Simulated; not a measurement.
**KMnSb: which magnetic order is lowest**

A self-consistent run ends on one state, which hangs on the start. Several orders of KMnSb are therefore started and their energies compared.

Main program and level: unnamed code; PBEsol; plane-wave spin-polarised DFT, collinear, default PAW files, self-consistent single point.

## Step 1: The starting structure

Symmetry: P4/nmm, No. 129, tetragonal system. Conventional cell: a = 4.629 Å, b = 4.629 Å, c = 8.121 Å, α = 90.00°, β = 90.00°, γ = 90.00°. Nearest to K lie 5 Sb at 3.49 to 3.74 Å and 4 Mn at 3.63 Å. Mn has 4 Sb at 2.81 Å and 4 Mn at 3.27 Å and 4 K at 3.63 Å nearest. Sb has 4 Mn at 2.81 Å and 5 K at 3.49 to 3.74 Å nearest. Farther neighbours are not listed.

## Step 2: Start 1: ferro ++

A self-consistent run from these starting moments shows which magnetic state they lead to.

All moments start parallel, the simplest order.

input.yaml reads:

```yaml
crystal:
  lattice:
    - [4.629, 0.0, 0.0]
    - [0.0, 4.629, 0.0]
    - [0.0, 0.0, 8.121]
  atoms:
    - { symbol: K, position: [0.0, 0.5, 0.656] }
    - { symbol: K, position: [0.5, 0.0, 0.344] }
    - { symbol: Mn, position: [0.0, 0.0, 0.0], spin: 3.5 }
    - { symbol: Mn, position: [0.5, 0.5, 0.0], spin: 3.5 }
    - { symbol: Sb, position: [0.0, 0.5, 0.196] }
    - { symbol: Sb, position: [0.5, 0.0, 0.804] }
magnetization:
  spin_polarized: true
kpoints:
  mp_grid: { grid: [8, 8, 6] }
hamiltonian:
  xc: pbesol
scf:
  occupations: { method: fermi_dirac, width: 0.15 }
  lower_state_search: "off"
checkpoint:
  write: ground.run
  compress: false
  write_wavefunctions: false
  write_every: 100000
```

Command:

```sh
dft run input.yaml --threads 4 --pin off --max-ram 8192MiB --backend cpu --events-out ev --progress --plain --runs-dir out
```

Numbers of over 12 decimals in the logs are rounded to 6 here.

What it wrote:

```text
band count auto-derived: 52 (N_el = 78.0; filled up to band 39; 51 by the electrons, moments and atoms)
Engine: dft, x86_64-unknown-linux-gnu
Pseudopotentials: kind: paw
Pseudopotential: K, paw, valence charge 9, recommended cutoff 420 eV (normal), K.paw
Pseudopotential: Mn, paw, valence charge 15, recommended cutoff 420 eV (normal), Mn.paw
Pseudopotential: Sb, paw, valence charge 15, recommended cutoff 420 eV (normal), Sb.paw
Functional definition: PBEsol
  exchange = pbesol_x
  correlation = pbesol_c
Crystal: 6 atoms, lattice volume = 174.014 Å³
Basis set: ecut = 420 eV, 3395 PW (Γ)
Bands: 52, of which v1, the nominal top of the filled ones, is band 39 counted from 1 (38 counted from 0)
Symmetry: 16 space group operations
Space group: P4/nmm (ITA 129), of the structure as read, at distance tolerance 5.6e-5 Å
Magnetic group: BNS 129.411 (UNI 1071), of the structure as read, at distance tolerance 5.6e-5 Å
k-points: 60 of 384
Non-local potential: K, projectors of the file, l = 0: 3, l = 1: 2, l = 2: 2
Non-local potential: Mn, projectors of the file, l = 0: 3, l = 1: 2, l = 2: 3, l = 3: 1
Non-local potential: Sb, projectors of the file, l = 0: 2, l = 1: 2, l = 2: 2, l = 3: 2
PAW form: soft (Blöchl's): semilocal exchange-correlation on the pseudo side does not see the compensation charge
PAW frozen core: K, regenerated for the run's functional, and the local potential with it (the file was generated under x = pbe(κ = 0.804, μ = 0.219515), c = pbe(β = 0.066725))
PAW frozen core: Mn, regenerated for the run's functional, and the local potential with it (the file was generated under x = pbe(κ = 0.804, μ = 0.219515), c = pbe(β = 0.066725))
PAW frozen core: Sb, regenerated for the run's functional, and the local potential with it (the file was generated under x = pbe(κ = 0.804, μ = 0.219515), c = pbe(β = 0.066725))
PAW one-centre angular grid: K, 110 points (default); XC on 64 Gauss nodes
PAW one-centre angular grid: Mn, 590 points (default); XC on 64 Gauss nodes
PAW one-centre angular grid: Sb, 590 points (default); XC on 64 Gauss nodes
Initial density: superposition of atomic densities (chi_scale 0.1, normalization cell, long waves kept (reshape's long-wave potential 0.11 eV rms))
Starting moments: Σ|m| = 7 μB on 2 of 6 sites
Initial wavefunctions: pseudopotential atomic-orbital guess
Functional: x = pbesol(κ = 0.804, μ = 0.123457), c = pbesol(β = 0.046)
SCF iter   1: F=—  HF=-23588.855184 eV  |F-HF|=—  |Δ(HF+E_count)|=         —  Δρ=6.07e-2 (↑4.52e-2 ↓6.07e-2)  dr2=2.76e1  dr2_m=1.61e-1  M=5.685 μB ∫|m|=6.434 μB  β_m=0.30  ethr=3.10e-3  ⟨swp⟩=9.1  Hψ=26305  notcnv=0  defer=9
preconditioner: auto → Kerker (q_TF=auto, 2.387 Å⁻¹)  [metal: Δε(μ)=0.007 eV  Ē_g=9.743 eV  σ=0.150 eV  W_gap=0.01  n_scr=38 (ndim 8)  ℏωp=17.4 eV  f_vac=0.017  D(μ)=7.28/eV (n_scr^D=58)]
spin=Collinear: Kerker preconditioning applied to the charge; magnetization (m = ρ↑ − ρ↓) channel mixes plain (no charge-response kernel on spin).
SCF iter   2: F=—  HF=-23586.737288 eV  |F-HF|=—  |Δ(HF+E_count)|=    2.12e0  Δρ=3.36e-2 (↑1.52e-2 ↓3.36e-2)  dr2=3.50e0  dr2_m=3.04e-1  M=8.022 μB ∫|m|=8.245 μB  β_m=0.30  ethr=3.10e-3  ⟨swp⟩=3.6  Hψ=14819  notcnv=0  defer=106
Mixer restart at iter 2: flushing history
spin-set hold released at iteration 2 (the charge has settled, or the pull on large starting moments outlasts its swing): the magnetisation degrees of freedom join the quasi-Newton model from the next iteration; the mixer history was flushed
SCF iter   3: F=—  HF=-23586.228099 eV  |F-HF|=—  |Δ(HF+E_count)|=   5.09e-1  Δρ=1.61e-2 (↑1.61e-2 ↓1.46e-2)  dr2=7.75e-1  dr2_m=2.72e-1  M=7.903 μB ∫|m|=8.183 μB  β_m=0.36  ethr=3.10e-3  ⟨swp⟩=3.0  Hψ=10471  notcnv=0  defer=3
SCF iter   4: F=—  HF=-23586.137065 eV  |F-HF|=—  |Δ(HF+E_count)|=   9.10e-2  Δρ=1.45e-2 (↑1.16e-2 ↓1.45e-2)  dr2=3.80e-1  dr2_m=2.23e-1  M=8.190 μB ∫|m|=8.445 μB  β_m=0.18  ethr=9.93e-4  ⟨swp⟩=2.0  Hψ=6952  notcnv=0  defer=3
SCF iter   5: F=—  HF=-23586.133169 eV  |F-HF|=—  |Δ(HF+E_count)|=   3.90e-3  Δρ=1.13e-2 (↑8.66e-3 ↓1.13e-2)  dr2=2.23e-1  dr2_m=1.34e-1  M=8.365 μB ∫|m|=8.611 μB  β_m=0.57  ethr=4.88e-4  ⟨swp⟩=1.8  Hψ=6424  notcnv=0  defer=3
SCF iter   6: F=—  HF=-23586.138762 eV  |F-HF|=—  |Δ(HF+E_count)|=   5.59e-3  Δρ=8.09e-4 (↑8.09e-4 ↓7.42e-4)  dr2=1.62e-2  dr2_m=1.08e-4  M=8.733 μB ∫|m|=8.969 μB  β_m=0.67  ethr=2.86e-4  ⟨swp⟩=3.6  Hψ=11704  notcnv=0  defer=6
SCF iter   7: F=—  HF=-23586.138515 eV  |F-HF|=—  |Δ(HF+E_count)|=   2.48e-4  Δρ=5.00e-4 (↑5.00e-4 ↓4.71e-4)  dr2=4.06e-3  dr2_m=1.13e-4  M=8.701 μB ∫|m|=8.940 μB  β_m=0.84  ethr=2.08e-5  ⟨swp⟩=1.1  Hψ=6851  notcnv=0  defer=6
SCF iter   8: F=—  HF=-23586.138920 eV  |F-HF|=—  |Δ(HF+E_count)|=   4.05e-4  Δρ=1.67e-4 (↑1.67e-4 ↓1.39e-4)  dr2=1.95e-4  dr2_m=9.05e-6  M=8.678 μB ∫|m|=8.921 μB  β_m=0.92  ethr=5.20e-6  ⟨swp⟩=2.2  Hψ=7301  notcnv=0  defer=6
SCF iter   9: F=—  HF=-23586.139045 eV  |F-HF|=—  |Δ(HF+E_count)|=   1.25e-4  Δρ=9.47e-5 (↑9.47e-5 ↓7.53e-5)  dr2=6.06e-5  dr2_m=2.80e-7  M=8.680 μB ∫|m|=8.922 μB  β_m=0.96  ethr=2.50e-7  ⟨swp⟩=2.2  Hψ=8941  notcnv=0  defer=6
SCF iter  10: F=—  HF=-23586.139074 eV  |F-HF|=—  |Δ(HF+E_count)|=   2.96e-5  Δρ=6.88e-5 (↑5.71e-5 ↓6.88e-5)  dr2=5.23e-5  dr2_m=2.49e-7  M=8.677 μB ∫|m|=8.920 μB  β_m=0.98  ethr=7.77e-8  ⟨swp⟩=3.0  Hψ=11906  notcnv=0  defer=6
SCF iter  11: F=—  HF=-23586.139074 eV  |F-HF|=—  |Δ(HF+E_count)|=   6.22e-7  Δρ=3.50e-5 (↑1.56e-5 ↓3.50e-5)  dr2=1.70e-5  dr2_m=2.58e-7  M=8.678 μB ∫|m|=8.921 μB  β_m=0.99  ethr=6.71e-8  ⟨swp⟩=1.2  Hψ=6243  notcnv=0  defer=6
SCF iter  12: F=—  HF=-23586.139074 eV  |F-HF|=—  |Δ(HF+E_count)|=   5.83e-7  Δρ=1.71e-5 (↑1.71e-5 ↓1.50e-5)  dr2=3.82e-6  dr2_m=1.07e-8  M=8.679 μB ∫|m|=8.921 μB  β_m=0.84  ethr=2.18e-8  ⟨swp⟩=1.9  Hψ=6801  notcnv=0  defer=6
SCF iter  13: F=—  HF=-23586.139074 eV  |F-HF|=—  |Δ(HF+E_count)|=   3.81e-7  Δρ=7.65e-6 (↑7.14e-6 ↓7.65e-6)  dr2=5.11e-7  dr2_m=2.38e-9  M=8.679 μB ∫|m|=8.922 μB  β_m=0.92  ethr=4.90e-9  ⟨swp⟩=2.6  Hψ=10116  notcnv=0  defer=6
SCF iter  14: F=-23586.139074 eV  HF=-23586.139074 eV  |F-HF|=9.24e-10  |Δ(HF+E_count)|=   1.77e-8  Δρ=1.77e-6 (↑1.77e-6 ↓1.37e-6)  dr2=3.25e-8  dr2_m=3.35e-10  M=8.679 μB ∫|m|=8.922 μB  ethr=1.28e-10  ⟨swp⟩=1.8  Hψ=14370  notcnv=0
SCF 1 converged in 14 iterations: F = -23586.139074 eV  dr2 = 3.25e-8
  greatest PAW one-centre occupation: 1.003 electrons in one spin orbital (limit 2), on the Mn atom at site 3 (counted from 0), in its partial waves of l = 1
SCF converged after 14 iterations
Magnetization: 8.6791 μB (43.3395 up, 34.6605 down)
Absolute magnetization: 8.9297 μB (∫|ρ↑−ρ↓|, with the PAW one-centre terms)
Spin contamination: 0.1994 ħ² per cell (⟨S²⟩ above its minimum at these occupations)
Per-site moments (μB) at R_I (Å): [(0.029737, 1.438342), (0.029737, 1.438342), (3.967055, 1.158712), (3.967055, 1.158712), (-0.032010, 1.158712), (-0.032010, 1.158712)]
Free energy (F): -23586.139074 eV
Harris-Foulkes:  -23586.139074 eV  (|F-HF|=9.24e-10)
Internal energy: -23585.863585 eV  (E = F + TS)
E sigma→0 (E₀):  -23586.001330 eV
Entropy (-TS):   -0.275489 eV (-45.915 meV/atom)
Fermi energy:    7.636004 eV
--- Per-component energies (eV) ---
  E_band       = -1246.067349
  E_kinetic    = 1524.484879
  E_local      = -11693.532495  (includes V_loc(G=0)·N_el)
  E_nonlocal   = 1261.540050
  E_hartree    = 5065.195159
  E_xc         = -762.021256
  E_vxc        = -803.448291  (∫ρ·V_xc dr)
  E_paw        = -13078.143979  (= ΣΔE_a)
  E_vpaw       = -1665.494680  (= ΣTr[D̂ρ^β])
  E_aug_tail   = -0.000029  (compensation charges beyond the density's cutoff)
  E_ewald      = -5904.604700
  E_core_change = 1.218785  (= ΣΔE_core)
  E_smearing   = -0.275489  (= −TS)
  E_closure    = -0.000000  (closes the sum)
  Σ components = -23586.139074   (vs F -23586.139074, Δ=0.00e0)
```

It took 21 s on 4 threads of Intel Xeon Platinum 8488C (Sapphire Rapids), shared host; peak memory 1.1 GiB; 57 s of CPU time.

Reading the cycles: dr2 is the Hartree energy of the density residual (eV), the measure of convergence; HF is the Harris–Foulkes estimate of the energy, which meets the free energy F at convergence.

Site moment by atom:

```csv
atom,site moment (μB)
K1,0.03
K2,0.03
Mn3,3.97
Mn4,3.97
Sb5,-0.03
Sb6,-0.03
```

The run ends ferromagnetic, with moments up to 3.97 μB.

## Step 3: Order 2, typed as antiferro +−

Opposed moments come next; the k mesh has the same density, so that energies compare.

Edit input.yaml of step 2 so:

```diff
@@ -9,3 +9,3 @@
     - { symbol: Mn, position: [0.0, 0.0, 0.0], spin: 3.5 }
-    - { symbol: Mn, position: [0.5, 0.5, 0.0], spin: 3.5 }
+    - { symbol: Mn, position: [0.5, 0.5, 0.0], spin: -3.5 }
     - { symbol: Sb, position: [0.0, 0.5, 0.196] }
@@ -26 +26,6 @@
   write_every: 100000
+output:
+  write_density: true
+  write_potential: true
+  elf: true
+  volumetric_format: npy
```

What it wrote:

```text
[...]
Crystal: 6 atoms, lattice volume = 174.014 Å³
Basis set: ecut = 420 eV, 3395 PW (Γ)
Bands: 52, of which v1, the nominal top of the filled ones, is band 39 counted from 1 (38 counted from 0)
Symmetry: 8 space group operations
[...]
k-points: 60 of 384 (time reversal used)
[...]
Starting moments: Σ|m| = 7 μB on 2 of 6 sites
Starting magnetic order: antiferromagnet; an inversion exchanges its spin sublattices: spin-degenerate at every k-point
[...]
SCF iter   1: F=—  HF=-23589.070490 eV  |F-HF|=—  |Δ(HF+E_count)|=         —  Δρ=5.06e-2 (↑5.06e-2 ↓5.06e-2)  dr2=2.46e1  dr2_m=8.31e-2  M=-0.000 μB ∫|m|=6.547 μB  β_m=0.30  ethr=3.10e-3  ⟨swp⟩=8.9  Hψ=26646  notcnv=0  defer=14
[...]
SCF iter   2: F=—  HF=-23587.200221 eV  |F-HF|=—  |Δ(HF+E_count)|=    1.87e0  Δρ=2.65e-2 (↑2.65e-2 ↓2.64e-2)  dr2=3.26e0  dr2_m=3.80e-1  M=0.000 μB ∫|m|=8.196 μB  β_m=0.30  ethr=3.10e-3  ⟨swp⟩=3.7  Hψ=14176  notcnv=0  defer=134
[...]
spin=Collinear: Resta preconditioning applied to the charge; magnetization (m = ρ↑ − ρ↓) channel mixes plain (no charge-response kernel on spin).
[...]
SCF iter   3: F=—  HF=-23586.732951 eV  |F-HF|=—  |Δ(HF+E_count)|=   4.67e-1  Δρ=1.55e-2 (↑1.55e-2 ↓1.55e-2)  dr2=1.04e0  dr2_m=2.45e-1  M=0.000 μB ∫|m|=8.022 μB  β_m=0.32  ethr=3.10e-3  ⟨swp⟩=3.1  Hψ=10877  notcnv=0  defer=2
[...]
SCF iter  14: F=-23586.679811 eV  HF=-23586.679811 eV  |F-HF|=7.68e-9  |Δ(HF+E_count)|=   1.76e-8  Δρ=1.29e-6 (↑1.15e-6 ↓1.29e-6)  dr2=9.13e-9  dr2_m=9.29e-11  M=-0.000 μB ∫|m|=8.703 μB  ethr=1.28e-10  ⟨swp⟩=5.9  Hψ=16264  notcnv=0
SCF 1 converged in 14 iterations: F = -23586.679811 eV  dr2 = 9.13e-9
[...]
SCF converged after 14 iterations
Magnetization: -0.0000 μB (39.0000 up, 39.0000 down)
Absolute magnetization: 8.7089 μB (∫|ρ↑−ρ↓|, with the PAW one-centre terms)
[...]
Per-site moments (μB) at R_I (Å): [(1.2585440326065585e-7, 1.438342), (1.2585440303803733e-7, 1.438342), (3.947074, 1.158712), (-3.947075, 1.158712), (-7.715918204240649e-8, 1.158712), (-7.71591817643644e-8, 1.158712)]
Free energy (F): -23586.679811 eV
[...]
Internal energy: -23586.619923 eV  (E = F + TS)
E sigma→0 (E₀):  -23586.649867 eV
Entropy (-TS):   -0.059888 eV (-9.981 meV/atom)
Fermi energy:    7.607322 eV
[...]
--- Band table (eV; the first three rows and the last of 120) ---
  k-point 0 ↑: bands = [... 35 lower, 5.8806, 7.0126, 7.3004, 7.3004, 8.0799, 8.6005, 8.6598, 8.8700, ... 9 higher]
  k-point 1 ↑: bands = [... 35 lower, 5.8772, 6.8517, 7.3003, 7.3003, 8.1442, 8.4716, 8.6599, 9.2818, ... 9 higher]
  k-point 2 ↑: bands = [... 35 lower, 5.8705, 6.6010, 7.3001, 7.3001, 8.2251, 8.4542, 8.6602, 9.6466, ... 9 higher]
  k-point 59 ↓: bands = [... 35 lower, 5.5739, 5.5739, 5.7285, 5.9114, 8.1582, 8.1582, 8.6186, 8.6551, ... 9 higher]
```

Elapsed: 26 s, on 4 threads; peak memory 1.1 GiB.

Site moment by atom:

```csv
atom,site moment (μB)
K1,0.00
K2,0.00
Mn3,3.95
Mn4,-3.95
Sb5,0.00
Sb6,0.00
```

The run ends antiferromagnetic, with moments up to 3.95 μB, 90.1 meV an atom below the first run in free energy.

Spin density in the ac plane at fractional y = 0.000, with atoms of K and Mn and Sb within 0.2 Å of it.

Ten even steps from '0' (0.0 e/Å³) to '9' (6.6 e/Å³), each cell a mean:
```
63000000000014
10000000000001
00000000000000
00000000000000
00000000000000
00000000000000
00000000000000
00000000000000
00000000000000
00000000000000
00000000000000
00000000000000
00000000000000
00000000000000
00000000000000
00000000000000
00000000000000
00000000000000
00000000000000
00000000000000
00000000000000
00000000000000
42000000000013
94000000000016
```
Columns run along a (4.6 Å), rows up along c (8.1 Å). Atoms in or near the plane, at fractional coordinates: K at (0.50, 0.34), Mn at (0.00, 0.00), Sb at (0.50, 0.80).

Valence density in the ac plane at fractional y = 0.000, with atoms of K and Mn and Sb within 0.2 Å of it. It is the smooth field of the valence electrons, not physical close to the nuclei.

Ten steps, logarithmic in the rise over the least value, from '0' (0 e/Å³) to '9' (24 e/Å³), each cell a mean:
```
97411111111258
64211222211135
22112345421112
01112578642110
00113689742100
00012578632100
00011344321000
00001122211000
00000111100000
00000000000000
00000000000000
00000000000000
00000122110000
00001344420000
00002456531000
00002566541000
00002456531000
00001244320000
00000112100000
00000000000000
11000000000001
43100000000124
86310000000247
98410000001269
```
Columns run along a (4.6 Å), rows up along c (8.1 Å). Atoms in or near the plane, at fractional coordinates: K at (0.50, 0.34), Mn at (0.00, 0.00), Sb at (0.50, 0.80).

ELF in the ac plane at fractional y = 0.000, with atoms of K and Mn and Sb within 0.2 Å of it. It is the smooth field of the valence electrons, not physical close to the nuclei.

Values, 24 rows by 14 columns, each cell a mean:
```
0.81 0.64 0.32 0.19 0.40 0.50 0.48 0.46 0.49 0.49 0.30 0.20 0.45 0.74
0.51 0.37 0.22 0.33 0.51 0.44 0.36 0.34 0.39 0.48 0.47 0.24 0.26 0.45
0.20 0.18 0.27 0.51 0.46 0.32 0.22 0.18 0.26 0.37 0.53 0.41 0.21 0.18
0.16 0.25 0.46 0.57 0.38 0.19 0.03 0.01 0.08 0.28 0.47 0.56 0.37 0.20
0.21 0.34 0.54 0.56 0.37 0.15 0.01 0.00 0.04 0.25 0.44 0.59 0.46 0.26
0.18 0.32 0.54 0.59 0.41 0.23 0.06 0.03 0.11 0.32 0.49 0.61 0.46 0.24
0.13 0.27 0.52 0.65 0.53 0.39 0.28 0.24 0.33 0.44 0.60 0.62 0.42 0.18
0.09 0.19 0.45 0.67 0.70 0.61 0.52 0.50 0.55 0.65 0.71 0.59 0.34 0.13
0.06 0.13 0.35 0.61 0.73 0.75 0.73 0.73 0.74 0.75 0.69 0.51 0.25 0.08
0.04 0.08 0.22 0.44 0.57 0.62 0.63 0.63 0.63 0.61 0.53 0.35 0.15 0.05
0.03 0.04 0.08 0.13 0.15 0.14 0.13 0.13 0.14 0.15 0.15 0.11 0.06 0.03
0.02 0.02 0.02 0.03 0.04 0.07 0.12 0.14 0.10 0.05 0.03 0.03 0.02 0.02
0.02 0.02 0.01 0.03 0.17 0.41 0.58 0.62 0.53 0.32 0.09 0.02 0.01 0.02
0.03 0.02 0.02 0.12 0.53 0.79 0.86 0.86 0.85 0.72 0.33 0.05 0.01 0.02
0.04 0.02 0.03 0.24 0.73 0.86 0.81 0.75 0.85 0.84 0.55 0.09 0.02 0.03
0.06 0.04 0.03 0.24 0.75 0.86 0.73 0.61 0.81 0.85 0.57 0.10 0.03 0.05
0.09 0.06 0.03 0.15 0.66 0.86 0.83 0.78 0.85 0.82 0.43 0.06 0.04 0.08
0.14 0.11 0.05 0.05 0.34 0.73 0.86 0.87 0.83 0.61 0.16 0.04 0.07 0.13
0.19 0.17 0.11 0.05 0.08 0.30 0.53 0.59 0.45 0.19 0.05 0.07 0.13 0.18
0.18 0.18 0.16 0.10 0.04 0.05 0.09 0.11 0.07 0.04 0.06 0.13 0.17 0.18
0.14 0.15 0.16 0.16 0.10 0.05 0.03 0.03 0.04 0.07 0.13 0.17 0.15 0.14
0.36 0.28 0.18 0.16 0.16 0.14 0.11 0.10 0.12 0.15 0.17 0.16 0.21 0.32
0.71 0.56 0.30 0.15 0.19 0.23 0.24 0.24 0.24 0.22 0.17 0.18 0.40 0.64
0.88 0.72 0.38 0.15 0.25 0.36 0.40 0.40 0.39 0.33 0.19 0.21 0.53 0.81
```
Columns run along a (4.6 Å), rows up along c (8.1 Å). Atoms in or near the plane, at fractional coordinates: K at (0.50, 0.34), Mn at (0.00, 0.00), Sb at (0.50, 0.80).

(Part 1 of 2 ends here.)

[Logs and program files are shortened in this print: banners, set-up blocks, solver, clock and traceback lines can be left out without a mark of their own.]

[Logs are printed without paths, hosts, clocks, repeated set-up lines and the standing remarks that a program may print on its own settings, such as how far it seeks lower states.]

[Hosts, paths, dates, database ids (printed as entryN), source tags and the programs' standing remarks are cut or masked in the printed files.]

[Where a cell is said to come from a database of computed structures, the database is the Materials Project.]
